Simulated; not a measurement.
## V_Si (0) in a 54-atom cell of Si (Fd-3m)

Aim: the structure, spin and electronic states of V_Si in Si (Fd-3m) with charge 0. The model is a cell of 54 host atoms with 1 Si taken out.

Program: an electronic-structure code. Level of theory: plane-wave PAW DFT, PBEsol; relaxation and single points of a defect supercell. Results are calculated unless marked as measured.

### Step 1. Set-up

The cell holds 53 atoms: 53 Si. Its edges and angles: a = 11.527 Å, b = 11.527 Å, c = 11.527 Å, α = 60.0°, β = 60.0°, γ = 60.0°. It derives from Si (space group Fd-3m). Nearest the centre at fractional (0.500, 0.500, 0.500): Si25 at 2.35 Å, Si21 at 2.35 Å, Si9 at 2.35 Å, Si27 at 2.35 Å, Si39 at 3.84 Å, Si45 at 3.84 Å, Si33 at 3.84 Å, Si31 at 3.84 Å.

Coordinates:

```xyz
53
Lattice="0.0000 8.1506 8.1506 8.1506 0.0000 8.1506 8.1506 8.1506 0.0000" Properties=species:S:1:pos:R:3 pbc="T T T"
Si    4.0753    4.0753    4.0753
Si    2.7169    2.7169    2.7169
Si    6.7922    6.7922    4.0753
Si    5.4337    5.4337    2.7169
Si    9.5090    9.5090    4.0753
Si    8.1506    8.1506    2.7169
Si    6.7922    4.0753    6.7922
Si    5.4337    2.7169    5.4337
Si    9.5090    6.7922    6.7922
Si    8.1506    5.4337    5.4337
Si   12.2259    9.5090    6.7922
Si   10.8674    8.1506    5.4337
Si    9.5090    4.0753    9.5090
Si    8.1506    2.7169    8.1506
Si   12.2259    6.7922    9.5090
Si   10.8674    5.4337    8.1506
Si   14.9427    9.5090    9.5090
Si   13.5843    8.1506    8.1506
Si    4.0753    6.7922    6.7922
Si    2.7169    5.4337    5.4337
Si    6.7922    9.5090    6.7922
Si    5.4337    8.1506    5.4337
Si    9.5090   12.2259    6.7922
Si    8.1506   10.8674    5.4337
Si    6.7922    6.7922    9.5090
Si    5.4337    5.4337    8.1506
Si    9.5090    9.5090    9.5090
Si   12.2259   12.2259    9.5090
Si   10.8674   10.8674    8.1506
Si    9.5090    6.7922   12.2259
Si    8.1506    5.4337   10.8674
Si   12.2259    9.5090   12.2259
Si   10.8674    8.1506   10.8674
Si   14.9427   12.2259   12.2259
Si   13.5843   10.8674   10.8674
Si    4.0753    9.5090    9.5090
Si    2.7169    8.1506    8.1506
Si    6.7922   12.2259    9.5090
Si    5.4337   10.8674    8.1506
Si    9.5090   14.9427    9.5090
Si    8.1506   13.5843    8.1506
Si    6.7922    9.5090   12.2259
Si    5.4337    8.1506   10.8674
Si    9.5090   12.2259   12.2259
Si    8.1506   10.8674   10.8674
Si   12.2259   14.9427   12.2259
Si   10.8674   13.5843   10.8674
Si    9.5090    9.5090   14.9427
Si    8.1506    8.1506   13.5843
Si   12.2259   12.2259   14.9427
Si   10.8674   10.8674   13.5843
Si   14.9427   14.9427   14.9427
Si   13.5843   13.5843   13.5843
```

The host's dielectric constants go in as inputs: 13.29 for the electrons alone, 13.29 with the ions, computed on the host (DFPT, PBEsol).

The cell's shortest repeat is 11.5 Å.

### Step 2. Relaxing the atoms, PBEsol

Random displacements of about 0.05 Å break the site symmetry at the start, so that the relaxation can reach a distorted minimum if there is one. Forces are taken at the zone centre alone.

A first try with fixed occupations did not converge (60 cycles in all, 12 s). This run has a Fermi–Dirac width of 0.01 eV.

q0.relax_smeared/input.yaml reads:

```yaml
crystal:
  lattice:
    - [0.0, 2.71686156, 2.71686156]
    - [2.71686156, 0.0, 2.71686156]
    - [2.71686156, 2.71686156, 0.0]
  atoms:
    - { symbol: Si, position: [0.75, 0.75, 0.75] }
    - { symbol: Si, position: [0.5, 0.5, 0.5] }
  supercell: [3, 3, 3]
  defects: [{ vacancy: 27 }]
basis:
  ecutwfc: 420
  xc_grid: 2
hamiltonian:
  xc: pbesol
kpoints:
  mp_grid: { grid: [1, 1, 1] }
scf:
  occupations: { method: fermi_dirac, width: 0.01 }
  max_iter: 60
output:
  forces: true
  charged_corrections: { epsilon: 13.29, static_epsilon: 13.29 }
relax:
  f_tol: 0.02
  max_steps: 80
  random_displacement: { amplitude: 0.05, seed: 6597 }
checkpoint:
  write: "../q0.relax_smeared.run"
  compress: false
  write_wavefunctions: true
  write_every: 100000
```

The run is started by

```console
$ dft run input.yaml --threads 4 --pin off --max-ram 6594MiB --backend cpu --events-out ev --progress --plain --runs-dir out
```

Numbers of over 12 decimals in the logs are rounded to 6 here.

The program printed:

```text
[... repeated set-up lines and file paths are left out, and long positions are rounded to six places ...]
Engine: dft, aarch64-unknown-linux-gnu
Pseudopotentials: kind: paw
Pseudopotential: Si, paw, valence charge 4, recommended cutoff 420 eV (normal), Si.paw
Functional definition: PBEsol
  exchange = pbesol_x
  correlation = pbesol_c
Crystal: 53 atoms, lattice volume = 1082.920 Å³
Basis set: ecut = 420 eV, 21187 PW (Γ), exchange–correlation on 160×160×160 points (8 copies of the dense FFT grid, shifted against one another)
Bands: 159, of which v1, the nominal top of the filled ones, is band 106 counted from 1 (105 counted from 0)
Symmetry: 1 space group operations
k-points: 1
Non-local potential: Si, projectors of the file, l = 0: 2, l = 1: 2, l = 2: 2
PAW form: soft (Blöchl's): semilocal exchange-correlation on the pseudo side does not see the compensation charge
PAW frozen core: Si, regenerated for the run's functional, and the local potential with it (the file was generated under x = pbe(κ = 0.804, μ = 0.219515), c = pbe(β = 0.066725))
PAW one-centre angular grid: Si, 110 points (default); XC on 64 Gauss nodes
Initial density: superposition of atomic densities (neutral atoms: chi_scale 0, normalization atom), corrected by the library's trained network
Initial wavefunctions: pseudopotential atomic-orbital guess
Functional: x = pbesol(κ = 0.804, μ = 0.123457), c = pbesol(β = 0.046)
SCF iter   1: F=—  HF=-32919.507772 eV  |F-HF|=—  |Δ(HF+E_count)|=         —  Δρ=6.21e-3  dr2=2.87e0  ethr=1.77e-3  ⟨swp⟩=6.0  Hψ=736  notcnv=0  defer=13
preconditioner: auto → Resta (q_TF=auto, 2.079 Å⁻¹)  ε∞=6.2  [insulator: Δε(μ)=0.023 eV  Ē_g=7.182 eV  σ=0.010 eV  W_gap=0.51  n_scr=168 (ndim 8)  ℏωp=16.4 eV  f_vac=0.000  D(μ)=79.26/eV (n_scr^D=892)  ε∞_Penn≈6.2]
SCF iter   2: F=—  HF=-32919.154361 eV  |F-HF|=—  |Δ(HF+E_count)|=   3.53e-1  Δρ=4.26e-3  dr2=6.03e-1  ethr=1.36e-3  ⟨swp⟩=2.0  Hψ=185  notcnv=0  defer=26
SCF iter   3: F=—  HF=-32919.110902 eV  |F-HF|=—  |Δ(HF+E_count)|=   4.35e-2  Δρ=1.88e-3  dr2=1.05e-1  ethr=2.84e-4  ⟨swp⟩=2.0  Hψ=125  notcnv=0  defer=42
SCF iter   4: F=—  HF=-32919.097239 eV  |F-HF|=—  |Δ(HF+E_count)|=   1.37e-2  Δρ=1.33e-3  dr2=5.68e-2  ethr=4.97e-5  ⟨swp⟩=2.0  Hψ=158  notcnv=0  defer=42
SCF iter   5: F=—  HF=-32919.093633 eV  |F-HF|=—  |Δ(HF+E_count)|=   3.61e-3  Δρ=4.30e-4  dr2=4.71e-3  ethr=2.68e-5  ⟨swp⟩=1.0  Hψ=117  notcnv=0  defer=42
SCF iter   6: F=—  HF=-32919.093941 eV  |F-HF|=—  |Δ(HF+E_count)|=   3.08e-4  Δρ=1.52e-4  dr2=6.15e-4  ethr=2.22e-6  ⟨swp⟩=2.0  Hψ=200  notcnv=0  defer=42
SCF iter   7: F=—  HF=-32919.094003 eV  |F-HF|=—  |Δ(HF+E_count)|=   6.21e-5  Δρ=7.89e-5  dr2=1.94e-4  ethr=2.90e-7  ⟨swp⟩=2.0  Hψ=151  notcnv=0  defer=42
SCF iter   8: F=—  HF=-32919.094005 eV  |F-HF|=—  |Δ(HF+E_count)|=   1.77e-6  Δρ=2.42e-5  dr2=1.47e-5  ethr=9.13e-8  ⟨swp⟩=1.0  Hψ=117  notcnv=0  defer=42
SCF iter   9: F=-32919.094000 eV  HF=-32919.094006 eV  |F-HF|=6.01e-6  |Δ(HF+E_count)|=   1.51e-6  Δρ=1.53e-5  dr2=7.91e-6  ethr=4.72e-9  ⟨swp⟩=4.0  Hψ=382  notcnv=0
SCF 1 converged in 9 iterations: F = -32919.094000 eV  dr2 = 7.91e-6
  greatest PAW one-centre occupation: 0.649 electrons in one spin orbital (limit 2), on the Si atom at site 26 (counted from 0), in its partial waves of l = 0
relax step   1: F+E_penalty+E_count = -32919.09400009 eV  Δ(F+E_penalty+E_count) = +0.000e0 eV  max|allowed force component| = 1.259e0 eV/Å  Δτ_max = 0.0000 Å  (9 SCF iters, dr2 threshold 1.00e-5 eV, accepted)
[... the SCF cycles and remarks between the steps are left out from here to the last step ...]
relax step   2: F+E_penalty+E_count = -32920.04041854 eV  Δ(F+E_penalty+E_count) = -9.464e-1 eV  max|allowed force component| = 4.205e-1 eV/Å  Δτ_max = 0.1521 Å  (6 SCF iters, dr2 threshold 9.91e-5 eV, accepted)
relax step   3: F+E_penalty+E_count = -32920.21398837 eV  Δ(F+E_penalty+E_count) = -1.736e-1 eV  max|allowed force component| = 1.499e-1 eV/Å  Δτ_max = 0.1456 Å  (7 SCF iters, dr2 threshold 1.11e-5 eV, accepted)
relax step   4: F+E_penalty+E_count = -32920.23956373 eV  Δ(F+E_penalty+E_count) = -2.558e-2 eV  max|allowed force component| = 1.005e-1 eV/Å  Δτ_max = 0.1351 Å  (8 SCF iters, dr2 threshold 2.50e-6 eV, accepted)
relax step   5: F+E_penalty+E_count = -32920.31424827 eV  Δ(F+E_penalty+E_count) = -7.468e-2 eV  max|allowed force component| = 2.925e-1 eV/Å  Δτ_max = 0.2000 Å  (8 SCF iters, dr2 threshold 1.28e-6 eV, accepted)
relax step   6: F+E_penalty+E_count = -32920.44494371 eV  Δ(F+E_penalty+E_count) = -1.307e-1 eV  max|allowed force component| = 3.375e-1 eV/Å  Δτ_max = 0.1954 Å  (5 SCF iters, dr2 threshold 3.85e-5 eV, accepted)
relax step   7: F+E_penalty+E_count = -32920.58811623 eV  Δ(F+E_penalty+E_count) = -1.432e-1 eV  max|allowed force component| = 3.138e-1 eV/Å  Δτ_max = 0.1988 Å  (4 SCF iters, dr2 threshold 1.00e-4 eV, accepted)
relax step   8: F+E_penalty+E_count = -32920.69426924 eV  Δ(F+E_penalty+E_count) = -1.062e-1 eV  max|allowed force component| = 1.337e-1 eV/Å  Δτ_max = 0.1952 Å  (4 SCF iters, dr2 threshold 8.52e-5 eV, accepted)
relax step   9: F+E_penalty+E_count = -32920.69549223 eV  Δ(F+E_penalty+E_count) = -1.223e-3 eV  max|allowed force component| = 1.580e-1 eV/Å  Δτ_max = 0.2000 Å  (6 SCF iters, dr2 threshold 3.24e-6 eV, accepted)
relax step  10: F+E_penalty+E_count = -32920.71479857 eV  Δ(F+E_penalty+E_count) = -1.931e-2 eV  max|allowed force component| = 1.680e-1 eV/Å  Δτ_max = 0.1009 Å  (6 SCF iters, dr2 threshold 4.53e-6 eV, accepted)
relax step  11: F+E_penalty+E_count = -32920.72818591 eV  Δ(F+E_penalty+E_count) = -1.339e-2 eV  max|allowed force component| = 2.911e-2 eV/Å  Δτ_max = 0.0384 Å  (4 SCF iters, dr2 threshold 2.82e-5 eV, accepted)
relax step  12: F+E_penalty+E_count = -32920.72819085 eV  Δ(F+E_penalty+E_count) = -4.946e-6 eV  max|allowed force component| = 2.947e-2 eV/Å  Δτ_max = 0.0000 Å  (4 SCF iters, accepted)
relax step  13: F+E_penalty+E_count = -32920.72806395 eV  Δ(F+E_penalty+E_count) = +1.269e-4 eV  max|allowed force component| = 5.079e-2 eV/Å  Δτ_max = 0.0248 Å  (6 SCF iters, rejected (line search))
SCF iter   1: F=—  HF=-32920.729121 eV  |F-HF|=—  |Δ(HF+E_count)|=         —  Δρ=3.54e-4  dr2=1.26e-3  ethr=6.18e-6  ⟨swp⟩=5.0  Hψ=486  notcnv=0  defer=45
SCF iter   2: F=—  HF=-32920.728912 eV  |F-HF|=—  |Δ(HF+E_count)|=   2.09e-4  Δρ=1.93e-4  dr2=3.07e-4  ethr=5.93e-7  ⟨swp⟩=1.0  Hψ=183  notcnv=0  defer=45
SCF iter   3: F=—  HF=-32920.728816 eV  |F-HF|=—  |Δ(HF+E_count)|=   9.59e-5  Δρ=2.31e-5  dr2=8.05e-6  ethr=1.45e-7  ⟨swp⟩=2.0  Hψ=156  notcnv=0  defer=45
SCF iter   4: F=—  HF=-32920.729239 eV  |F-HF|=—  |Δ(HF+E_count)|=   4.23e-4  Δρ=5.12e-6  dr2=3.70e-7  ethr=3.80e-9  ⟨swp⟩=2.0  Hψ=219  notcnv=0  defer=45
SCF iter   5: F=-32920.729239 eV  HF=-32920.729239 eV  |F-HF|=6.06e-9  |Δ(HF+E_count)|=   8.62e-8  Δρ=1.43e-6  dr2=4.73e-8  ethr=4.72e-11  ⟨swp⟩=4.0  Hψ=481  notcnv=0
SCF 14 converged in 5 iterations: F = -32920.729239 eV  dr2 = 4.73e-8
relax step  14: F+E_penalty+E_count = -32920.72923915 eV  Δ(F+E_penalty+E_count) = -1.048e-3 eV  max|allowed force component| = 1.415e-2 eV/Å  Δτ_max = 0.0083 Å  (5 SCF iters, accepted)
NSCF: frozen V_eff on 1 k-points
the band table was solved once a step of the walk had ended and its energy, with any forces and stress, was formed, with the checks that follow a solve (841 applications of the Hamiltonian). They found nothing against the state; [...]
SCF converged after 5 iterations
Free energy (F): -32920.729239 eV
Harris-Foulkes:  -32920.729239 eV  (|F-HF|=6.06e-9)
Internal energy: -32920.729239 eV  (E = F + TS)
E sigma→0 (E₀):  -32920.729239 eV
Fermi energy:    6.290236 eV
--- Per-component energies (eV) ---
  E_band       = 217.859976
  E_kinetic    = 2166.474008
  E_local      = -1714.710121  (includes V_loc(G=0)·N_el)
  E_nonlocal   = 1375.493407
  E_hartree    = 503.618501
  E_xc         = -2895.786395
  E_vxc        = -2480.195238  (∫ρ·V_xc dr)
  E_paw        = -26449.746653  (= ΣΔE_a)
  E_vpaw       = -136.438424  (= ΣTr[D̂ρ^β])
  E_aug_tail   = 0.000303  (compensation charges beyond the density's cutoff)
  E_ewald      = -5907.745004
  E_core_change = 1.672715  (= ΣΔE_core)
  E_smearing   = -0.000000  (= −TS)
  E_closure    = 0.000000  (closes the sum)
  Σ components = -32920.729239   (vs F -32920.729239, Δ=0.00e0)
--- Forces (eV/Å), atoms counted from 1 ---
  atom   1  Si    -0.00230248    -0.00233280     0.00393556
  atom   2  Si    -0.00225891    -0.00204447     0.00078427
  [... 6 atoms left out ...]
  atom   9  Si    -0.00209292    -0.00325696     0.00273715
  [... 2 atoms left out ...]
  atom  12  Si     0.00472859    -0.01061554    -0.00498597
  [... 8 atoms left out ...]
  atom  21  Si    -0.00292295    -0.00387011     0.00456338
  atom  22  Si    -0.00350063     0.01026253    -0.00301003
  [... 2 atoms left out ...]
  atom  25  Si     0.00189210    -0.00281142    -0.00112082
  atom  26  Si    -0.00161358    -0.00108975     0.00780905
  atom  27  Si     0.00284292     0.00277960    -0.00101314
  [... 1 atom left out ...]
  atom  29  Si     0.00386179     0.00212875     0.01314707
  [... 1 atom left out ...]
  atom  31  Si     0.00549111     0.00903919    -0.00581433
  [... 1 atom left out ...]
  atom  33  Si    -0.00341021     0.00626802    -0.00179902
  [... 20 atoms left out ...]
  max |Σ_I F_I| component: 2.23e-5 eV/Å
--- Band table (eV) ---
  k-point 0: bands = ["-5.9707", "-4.8515", "-4.6178", "-4.6172", [... 151 left out ...] "9.8999", "10.2343", "10.2850", "10.2855"]
--- Relaxed structure (14 steps of the walk, 13 accepted, 0 SCFs on fresh bases) ---
  F+E_penalty+E_count = -32920.72923915 eV   max|allowed force component| = 1.415e-2 eV/Å
  atoms:
    - { symbol: Si, position: [0.247169, 0.248391, 0.255814] }
    - { symbol: Si, position: [0.164510, 0.165664, 0.171423] }
    [... 6 atoms left out ...]
    - { symbol: Si, position: [0.238863, 0.585032, 0.590759] }
    [... 2 atoms left out ...]
    - { symbol: Si, position: [0.168444, 0.498031, 0.835237] }
    [... 8 atoms left out ...]
    - { symbol: Si, position: [0.583852, 0.240036, 0.590734] }
    - { symbol: Si, position: [0.497161, 0.167570, 0.501991] }
    [... 2 atoms left out ...]
    - { symbol: Si, position: [0.627331, 0.628406, 0.115476] }
    - { symbol: Si, position: [0.495263, 0.496491, 0.167773] }
    - { symbol: Si, position: [0.583798, 0.585043, 0.590453] }
    [... 1 atom left out ...]
    - { symbol: Si, position: [0.496725, 0.497987, 0.835030] }
    [... 1 atom left out ...]
    - { symbol: Si, position: [0.495324, 0.840116, 0.167722] }
    [... 1 atom left out ...]
    - { symbol: Si, position: [0.497172, 0.833016, 0.501995] }
    [... 20 atoms left out ...]
```

Wall time 42 s (4 threads of Arm Neoverse V2, shared host); peak memory 0.95 GiB; 2.7 min of CPU time.

The steps of the relaxation:

```csv
step,energy less that of the first step (eV),largest force component (eV/Å)
1,0.0000,1.2594
2,-0.9464,0.4205
3,-1.1200,0.1499
4,-1.1456,0.1005
5,-1.2202,0.2925
6,-1.3509,0.3375
7,-1.4941,0.3138
8,-1.6003,0.1337
9,-1.6015,0.1580
10,-1.6208,0.1680
11,-1.6342,0.0291
12,-1.6342,0.0295
13,-1.6341,0.0508
14,-1.6352,0.0141
```

Relaxation step 13 was tried and not accepted.

The atoms that moved most (Å, from the sites as typed, ahead of the random displacement, the mean shift of all atoms taken out):

```csv
atom,dx,dy,dz,length
Si25,-0.738,-0.737,0.737,1.277
Si21,-0.030,0.065,-0.065,0.097
Si9,0.065,-0.029,-0.065,0.097
Si27,0.063,0.063,0.029,0.093
Si26,-0.029,-0.029,-0.056,0.069
Si43,-0.028,0.056,0.028,0.069
Si31,0.055,-0.029,0.029,0.068
Si50,0.023,0.023,-0.031,0.045
```

The largest force component ends at 0.0141 eV/Å, within the tolerance of 0.02 eV/Å. The energy fell by 1.64 eV, counted from the randomly displaced start.

Neighbours of the ideal centre at the end:

| atom | distance (Å) |
| --- | --- |
| Si27 | 2.441 |
| Si21 | 2.447 |
| Si9 | 2.458 |
| Si25 | 3.619 |
| Si45 | 3.826 |
| Si39 | 3.828 |
| Si29 | 3.832 |
| Si33 | 3.834 |
| Si24 | 3.835 |
| Si22 | 3.837 |
| Si16 | 3.842 |
| Si12 | 3.843 |
| Si10 | 3.844 |
| Si43 | 3.868 |
| Si31 | 3.876 |
| Si26 | 3.878 |

[end of part 1 of 2]

[Logs are printed without paths, hosts, clocks, repeated set-up lines and the standing remarks that a program may print on its own settings, such as how far it seeks lower states.]

[Hosts, paths, dates, database ids (printed as entryN), source tags and the programs' standing remarks are cut or masked in the printed files.]

[A defect's name tells the site on which it was built; relaxed atoms can leave that site.]

[For some hosts the program warned that the k-mesh of the response run may be too coarse for force constants and the static dielectric constant; such warnings are not shown here.]
